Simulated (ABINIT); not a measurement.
# Rb (Im-3m): phonons and their coupling to the electrons, part 3 of 5

Aim: phonons of metallic Rb (Im-3m) and how strongly they couple to the electrons.

ABINIT 10.8.3; DFT PBEsol, scalar-relativistic, plane waves, PseudoDojo norm-conserving pseudopotentials.

So far. Step 3 (Relaxing the cell and atoms): The volume changes by -1.6 % in this run and stands -1.6 % from the first cell. Step 4 (Ground state): The cell stands at -0.25 GPa: the relaxation ran with a smoothed and higher cutoff, and the difference is a stress of the finite basis. The relaxed cell has a = 5.575 Å (conventional setting).

The database entry behind the starting cell lists a temperature near 78 K, so it need not match the best structure at ambient conditions.

### 7. Interpolated phonon bands

anaddb transforms the dynamical matrices to force constants and back along the path; points of the mesh come back as solved, but for the sum rule and, in polar crystals, the LO-TO term at Γ; the rest is interpolation.

The input, anaddb.abi:

```
ddb_filepath "all_DDB"
output_file "anaddb.abo"
outdata_prefix "anaddb"
ifcflag 1
ngqpt 4 4 4
nqshft 1
q1shft 0.0 0.0 0.0
asr 1
chneut 0
dipdip 0
dipquad 0
quadquad 0
enunit 0
eivec 0
nph1l 62
qph1l 
    0.0 0.0 0.0 1.0
    0.05 -0.05 0.05 1.0
    0.1 -0.1 0.1 1.0
    0.15 -0.15 0.15 1.0
    0.2 -0.2 0.2 1.0
    0.25 -0.25 0.25 1.0
    0.3 -0.3 0.3 1.0
    0.35 -0.35 0.35 1.0
    0.4 -0.4 0.4 1.0
    0.45 -0.45 0.45 1.0
    0.5 -0.5 0.5 1.0
    0.45 -0.45 0.5 1.0
    0.4 -0.4 0.5 1.0
    0.35 -0.35 0.5 1.0
    0.3 -0.3 0.5 1.0
    0.25 -0.25 0.5 1.0
    0.2 -0.2 0.5 1.0
    0.15 -0.15 0.5 1.0
    0.1 -0.1 0.5 1.0
    0.05 -0.05 0.5 1.0
    0.0 0.0 0.5 1.0
    0.0 0.0 0.45 1.0
    0.0 0.0 0.4 1.0
    0.0 0.0 0.35 1.0
    0.0 0.0 0.3 1.0
    0.0 0.0 0.25 1.0
    0.0 0.0 0.2 1.0
    0.0 0.0 0.15 1.0
    0.0 0.0 0.1 1.0
    0.0 0.0 0.05 1.0
    0.0 0.0 0.0 1.0
    0.025 0.025 0.025 1.0
    0.05 0.05 0.05 1.0
    0.075 0.075 0.075 1.0
    0.1 0.1 0.1 1.0
    0.125 0.125 0.125 1.0
    0.15 0.15 0.15 1.0
    0.175 0.175 0.175 1.0
    0.2 0.2 0.2 1.0
    0.225 0.225 0.225 1.0
    0.25 0.25 0.25 1.0
    0.275 0.175 0.275 1.0
    0.3 0.1 0.3 1.0
    0.325 0.025 0.325 1.0
    0.35 -0.05 0.35 1.0
    0.375 -0.125 0.375 1.0
    0.4 -0.2 0.4 1.0
    0.425 -0.275 0.425 1.0
    0.45 -0.35 0.45 1.0
    0.475 -0.425 0.475 1.0
    0.5 -0.5 0.5 1.0
    0.25 0.25 0.25 1.0
    0.225 0.225 0.275 1.0
    0.2 0.2 0.3 1.0
    0.175 0.175 0.325 1.0
    0.15 0.15 0.35 1.0
    0.125 0.125 0.375 1.0
    0.1 0.1 0.4 1.0
    0.075 0.075 0.425 1.0
    0.05 0.05 0.45 1.0
    0.025 0.025 0.475 1.0
    0.0 0.0 0.5 1.0
```

The input, mrgddb.in:

```
all_DDB
merged
8
dfpt_gammao_DDB
dfpt_qo_DS1_DDB
dfpt_qo_DS2_DDB
dfpt_qo_DS3_DDB
dfpt_qo_DS4_DDB
dfpt_qo_DS5_DDB
dfpt_qo_DS6_DDB
dfpt_qo_DS7_DDB
```

On the command line:

```sh
mrgddb < mrgddb.in > mrgddb.log
OMP_NUM_THREADS=1 anaddb anaddb.abi > anaddb.log
```

Numbers of over 12 decimals in the logs are rounded to 6 here.

anaddb.abo, the main output file:

```text
[banners, grids, parts of the stress and lines that vanish by symmetry left out]
-outvars_anaddb: echo values of input variables ----------------------

 Flags :
[...]
Phonon wavevector (reduced coordinates) :  0.00000  0.00000  0.00000
 Phonon energies in Hartree :
[...]
Phonon frequencies in cm-1    :
-  0.000000E+00  0.000000E+00  0.000000E+00
[...]
Phonon wavevector (reduced coordinates) :  0.05000 -0.05000  0.05000
 Phonon energies in Hartree :
[...]
Phonon frequencies in cm-1    :
-  6.674520E+00  6.674520E+00  8.290230E+00
[...]
Phonon wavevector (reduced coordinates) :  0.10000 -0.10000  0.10000
 Phonon energies in Hartree :
[...]
Phonon frequencies in cm-1    :
-  1.331405E+01  1.331405E+01  1.616397E+01
[...]
Phonon wavevector (reduced coordinates) :  0.15000 -0.15000  0.15000
 Phonon energies in Hartree :
[...]
Phonon frequencies in cm-1    :
-  1.980597E+01  1.980597E+01  2.326446E+01
  Phonon wavevector (reduced coordinates) :  0.20000 -0.20000  0.20000
 Phonon energies in Hartree :
[...]
Phonon frequencies in cm-1    :
-  2.595492E+01  2.595492E+01  2.935771E+01
  Phonon wavevector (reduced coordinates) :  0.25000 -0.25000  0.25000
 Phonon energies in Hartree :
[...]
Phonon frequencies in cm-1    :
-  3.154461E+01  3.154461E+01  3.437571E+01
  Phonon wavevector (reduced coordinates) :  0.30000 -0.30000  0.30000
 Phonon energies in Hartree :
[...]
Phonon frequencies in cm-1    :
-  3.639885E+01  3.639885E+01  3.839815E+01
  Phonon wavevector (reduced coordinates) :  0.35000 -0.35000  0.35000
 Phonon energies in Hartree :
[...]
Phonon frequencies in cm-1    :
-  4.038803E+01  4.038803E+01  4.155624E+01
  Phonon wavevector (reduced coordinates) :  0.40000 -0.40000  0.40000
 Phonon energies in Hartree :
[...]
Phonon frequencies in cm-1    :
-  4.339207E+01  4.339207E+01  4.391135E+01
  Phonon wavevector (reduced coordinates) :  0.45000 -0.45000  0.45000
 Phonon energies in Hartree :
[...]
Phonon frequencies in cm-1    :
-  4.527669E+01  4.527669E+01  4.540474E+01
  Phonon wavevector (reduced coordinates) :  0.50000 -0.50000  0.50000
 Phonon energies in Hartree :
[...]
Phonon frequencies in cm-1    :
-  4.592146E+01  4.592146E+01  4.592146E+01
  Phonon wavevector (reduced coordinates) :  0.45000 -0.45000  0.50000
 Phonon energies in Hartree :
[...]
Phonon frequencies in cm-1    :
-  4.528031E+01  4.559913E+01  4.598049E+01
  Phonon wavevector (reduced coordinates) :  0.40000 -0.40000  0.50000
 Phonon energies in Hartree :
[...]
Phonon frequencies in cm-1    :
-  4.339695E+01  4.465920E+01  4.615952E+01
  Phonon wavevector (reduced coordinates) :  0.35000 -0.35000  0.50000
 Phonon energies in Hartree :
[...]
Phonon frequencies in cm-1    :
-  4.038621E+01  4.317788E+01  4.646018E+01
[...]
Phonon wavevector (reduced coordinates) :  0.17500  0.17500  0.32500
 Phonon energies in Hartree :
[...]
Phonon frequencies in cm-1    :
-  2.822744E+01  3.576605E+01  4.323385E+01
  Phonon wavevector (reduced coordinates) :  0.15000  0.15000  0.35000
 Phonon energies in Hartree :
[...]
Phonon frequencies in cm-1    :
-  2.503760E+01  3.502966E+01  4.485879E+01
  Phonon wavevector (reduced coordinates) :  0.12500  0.12500  0.37500
 Phonon energies in Hartree :
[...]
Phonon frequencies in cm-1    :
-  2.175702E+01  3.416110E+01  4.621753E+01
  Phonon wavevector (reduced coordinates) :  0.10000  0.10000  0.40000
 Phonon energies in Hartree :
[...]
Phonon frequencies in cm-1    :
-  1.846338E+01  3.323344E+01  4.731453E+01
  Phonon wavevector (reduced coordinates) :  0.07500  0.07500  0.42500
 Phonon energies in Hartree :
[...]
Phonon frequencies in cm-1    :
-  1.528001E+01  3.234165E+01  4.815650E+01
  Phonon wavevector (reduced coordinates) :  0.05000  0.05000  0.45000
 Phonon energies in Hartree :
[...]
Phonon frequencies in cm-1    :
-  1.242417E+01  3.159382E+01  4.875094E+01
  Phonon wavevector (reduced coordinates) :  0.02500  0.02500  0.47500
 Phonon energies in Hartree :
[...]
Phonon frequencies in cm-1    :
-  1.029175E+01  3.109368E+01  4.910451E+01
  Phonon wavevector (reduced coordinates) :  0.00000  0.00000  0.50000
 Phonon energies in Hartree :
[...]
Phonon frequencies in cm-1    :
-  9.466306E+00  3.091755E+01  4.922183E+01
-
```

Run time: 0.62 s. Hardware: 1 thread of AMD EPYC 9R45, shared host.

This step gave:

- lowest frequency on the path: 0 cm⁻¹

Anaddb. The phonon branches at the labelled points (cm⁻¹):

```csv
point,branch 1,branch 2,branch 3
Γ,0,0,0
halfway,32,32,34
H,46,46,46
halfway,32,39,47
N,10,31,49
halfway,7,22,34
Γ,0,0,0
halfway,20,20,39
P,37,37,37
halfway,24,44,44
H,46,46,46
jump to P,37,37,37
halfway,22,34,46
N,10,31,49
```

The phonon branches as a text plot (rows in cm⁻¹):

```
     48 |                ******                               ***
     46 |          ******      *                        ***
     44 |         *   **        *            **     **** *  **
     42 |        *      *                   *  *   *    *
     40 |        *     * *                 *     **        *
     38 |       *
     36 |       *       * *                     *      *   ***
     34 |     **                 *        *    *           *  *
     32 |     **         * ***                *  *             **
     30 |    *                **                      *
     28 |                       * *      *   *              *
     26 |    *            *                       *          *
     24 |   *                               *        *
     22 |                        * *               **
     19 |   *                           *  *                  *
     17 |                         *
     15 |  *               *        *     *
     13 |  *                       *                           *
     11 |                   *            *                      *
      9 | *                  ****   *  *
      7 | *                      *   *  *
      5 |                         ** *
      3 |                           *  *
      1 |*                           **
         Γ           H       N        Γ         P        H|P    N
```

All branches are real along the path.

### 8. Density of states

Sums over the zone need many more wavevectors than were solved, so the interpolation is sampled on a dense mesh.

The input, anaddb.abi:

```
ddb_filepath "all_DDB"
output_file "anaddb.abo"
outdata_prefix "anaddb"
ifcflag 1
ngqpt 4 4 4
nqshft 1
q1shft 0.0 0.0 0.0
asr 1
chneut 0
dipdip 0
dipquad 0
quadquad 0
prtdos 2
ng2qpt 11 11 11
dosdeltae 4.5563e-06
ntemper 11
temperinc 100.0
tempermin 0.0
```

On the command line:

```sh
OMP_NUM_THREADS=1 anaddb anaddb.abi > anaddb.log
```

anaddb.abo, the main output file:

```text
[banners, grids, parts of the stress and lines that vanish by symmetry left out]
-outvars_anaddb: echo values of input variables ----------------------

 Flags :
     ifcflag         1
 Miscellaneous information :
         asr         1
      chneut         0
 Interatomic Force Constants Inputs :
      dipdip         0
     dipquad         0
    quadquad         0
      ifcana         0
      ifcout         0
 Description of grid 1 :
        brav         1
       ngqpt         4         4         4
      nqshft         1
      q1shft
                     0.00000000E+00  0.00000000E+00  0.00000000E+00
 Phonon DOS information :
   dosdeltae  4.55630000E-06
    dossmear  4.55633525E-06
 Description of grid 2 (Fourier interp. or BZ sampling):
      ng2qpt        11        11        11
      ngrids         4
      q2shft         0.00000000E+00  0.00000000E+00  0.00000000E+00

================================================================================

 read the DDB information and perform some checks

  ==== Info on the Cryst% object ====
 Real(R)+Recip(G) space primitive vectors, cartesian coordinates (Bohr,Bohr^-1):
 R(1)= -5.2672699  5.2672699  5.2672699  G(1)=  0.0000000  0.0949258  0.0949258
 R(2)=  5.2672699 -5.2672699  5.2672699  G(2)=  0.0949258  0.0000000  0.0949258
 R(3)=  5.2672699  5.2672699 -5.2672699  G(3)=  0.0949258  0.0949258  0.0000000
 Unit cell volume ucvol=  5.8454332E+02 bohr^3
 Angles (23,13,12)=  1.09471221E+02  1.09471221E+02  1.09471221E+02 degrees
 Time-reversal symmetry is present
 Reduced atomic positions [iatom, xred, symbol]:
    1)    0.0000000  0.0000000  0.0000000  Rb

 DDB file with 8 blocks has been read.

================================================================================

 Calculation of the interatomic forces

       Homogeneous q point set in the B.Z.
 Grid q points  :       64
  1)   0.00000000E+00  0.00000000E+00  0.00000000E+00
  2)   2.50000000E-01  0.00000000E+00  0.00000000E+00
  3)   5.00000000E-01  0.00000000E+00  0.00000000E+00
  4)  -2.50000000E-01  0.00000000E+00  0.00000000E+00
  5)   0.00000000E+00  2.50000000E-01  0.00000000E+00
  6)   2.50000000E-01  2.50000000E-01  0.00000000E+00
  7)   5.00000000E-01  2.50000000E-01  0.00000000E+00
  8)  -2.50000000E-01  2.50000000E-01  0.00000000E+00
  9)   0.00000000E+00  5.00000000E-01  0.00000000E+00
 10)   2.50000000E-01  5.00000000E-01  0.00000000E+00
 11)   5.00000000E-01  5.00000000E-01  0.00000000E+00
 12)  -2.50000000E-01  5.00000000E-01  0.00000000E+00
 13)   0.00000000E+00 -2.50000000E-01  0.00000000E+00
 14)   2.50000000E-01 -2.50000000E-01  0.00000000E+00
[...]
58)   2.50000000E-01  5.00000000E-01 -2.50000000E-01
 59)   5.00000000E-01  5.00000000E-01 -2.50000000E-01
 60)  -2.50000000E-01  5.00000000E-01 -2.50000000E-01
 61)   0.00000000E+00 -2.50000000E-01 -2.50000000E-01
 62)   2.50000000E-01 -2.50000000E-01 -2.50000000E-01
 63)   5.00000000E-01 -2.50000000E-01 -2.50000000E-01
 64)  -2.50000000E-01 -2.50000000E-01 -2.50000000E-01

 The interatomic forces have been obtained

================================================================================

 Calculation of phonon density of states

 Average speed of sound partial sums:     0.4807283597E-03 (at units)
-                                   =           1.0517 [km/s]

 Debye frequency from partial sums:     0.2241013635E-03 (Ha)
-                                 =     0.1474516138E+01 (THz)
-Debye temperature from partial sums:     0.7076561362E+02 (K)

 Average speed of sound:     0.2892452345E-03 (at units)
-                      =           0.6328 [km/s]

 Debye frequency from DOS:     0.1348375858E-03 (Ha)
-                        =     0.8871886951E+00 (THz)
-Debye temperature from DOS:     0.4257834200E+02 (K)

-
```

Elapsed: 0.62 s, on 1 thread.

Numbers from this step:

| Property | Result |
| --- | --- |
| share of modes beyond 3i cm⁻¹ on the dense interpolated mesh | 0 |
| zero-point energy per atom | 5.88 meV |
| heat capacity at 300 K | 24.89 J/(mol atoms K) |
| vibrational entropy at 300 K | 74.11 J/(mol atoms K) |

The phonon density of states has structure finer than the step of the table below, so its rows give means over 5 cm⁻¹, whole bins alone (the curve runs from -30 to 79 cm⁻¹). Peaks (cm⁻¹: height): 32.0: 0.0923, 46.0: 0.220.

Tetrahedra. Table of phonon density of states by wavenumber; means over each step:

```csv
wavenumber (cm⁻¹),phonon density of states (1/cm⁻¹/cell)
-5,0
0,2.6e-4
5,0.00380
10,0.0259
15,0.0570
20,0.0727
25,0.0592
30,0.0761
35,0.0856
40,0.0720
45,0.134
50,0.0131
55,0
```

Harmonic thermodynamic functions per atom, summed over the density of states scaled to three modes an atom; melting is ignored. Thermodynamic functions:

```csv
T (K),F_vib (meV/atom),S (J/mol-atom/K),C_V (J/mol-atom/K)
0,5.88,0,0
50,-1.8,30.33,23.12
100,-22.27,46.91,24.47
200,-80.76,64.03,24.82
300,-152.7,74.11,24.89
400,-233.4,81.27,24.91
500,-320.6,86.83,24.92
600,-413,91.37,24.93
700,-509.8,95.22,24.93
800,-610.2,98.55,24.94
900,-713.9,101.5,24.94
1000,-820.5,104.1,24.94
```

At 300 K the heat capacity has reached 100 % of the Dulong-Petit value.

### 9. Levels on a dense mesh

The coupling is a sum over pairs of states at the Fermi level and needs a much denser mesh than the density does.

The input, nscf.abi:

```
# bands on a dense mesh
iscf -2
getden_filepath "gso_DEN"
tolwfr 1.0d-16
nbdbuf 2
prtwf 1

# basis, mesh and filling
ecut 19.0
ngkpt 16 16 16
nshiftk 1
shiftk 0.0 0.0 0.0
istwfk *1
occopt 7
tsmear 0.01
nband 10
nstep 100
diemac 1000000.0
prtebands 0
prtgsr 0

# cell and atoms
acell 9.123179014 9.123179014 9.123179014
rprim 
    -0.5773502692 0.5773502692 0.5773502692
    0.5773502692 -0.5773502692 0.5773502692
    0.5773502692 0.5773502692 -0.5773502692
ntypat 1
znucl 37
natom 1
typat 1
xred 
    0.0 0.0 0.0
pp_dirpath "./pseudo"
pseudos "Rb.upf"
```

On the command line:

```sh
OMP_NUM_THREADS=1 mpirun -n 4 abinit nscf.abi > nscf.log
```

nscf.abo, the main output file:

```text
[banners, grids, parts of the stress and lines that vanish by symmetry left out]
- input  file    -> nscf.abi
- output file    -> nscf.abo
- root for input  files -> nscfi
[...]
Symmetries : space group Im -3 m (#229); Bravais cI (body-center cubic)
[...]
mpw =        2344          nfft =       46656          nkpt =         145
[...]
== DATASET  1 ==================================================================
[...]
cutoff_energies: {ecut:  19.0, pawecutdg:  -1.0, }
[...]
-outvars: echo values of variables after computation
            acell      9.1231790140E+00  9.1231790140E+00  9.1231790140E+00 Bohr
================================================================================
```

Wall time 11 s (4 MPI ranks); 42 s of CPU time.

(Part 3 of 5 ends here.)

[Host names and launcher messages were left out of these logs when they were recorded.]

[Logs are printed without paths, hosts, clocks, repeated set-up lines and the standing remarks that a program may print on its own settings, such as how far it seeks lower states.]

[Hosts, paths, dates, database ids (printed as entryN), source tags and the programs' standing remarks are cut or masked in the printed files.]
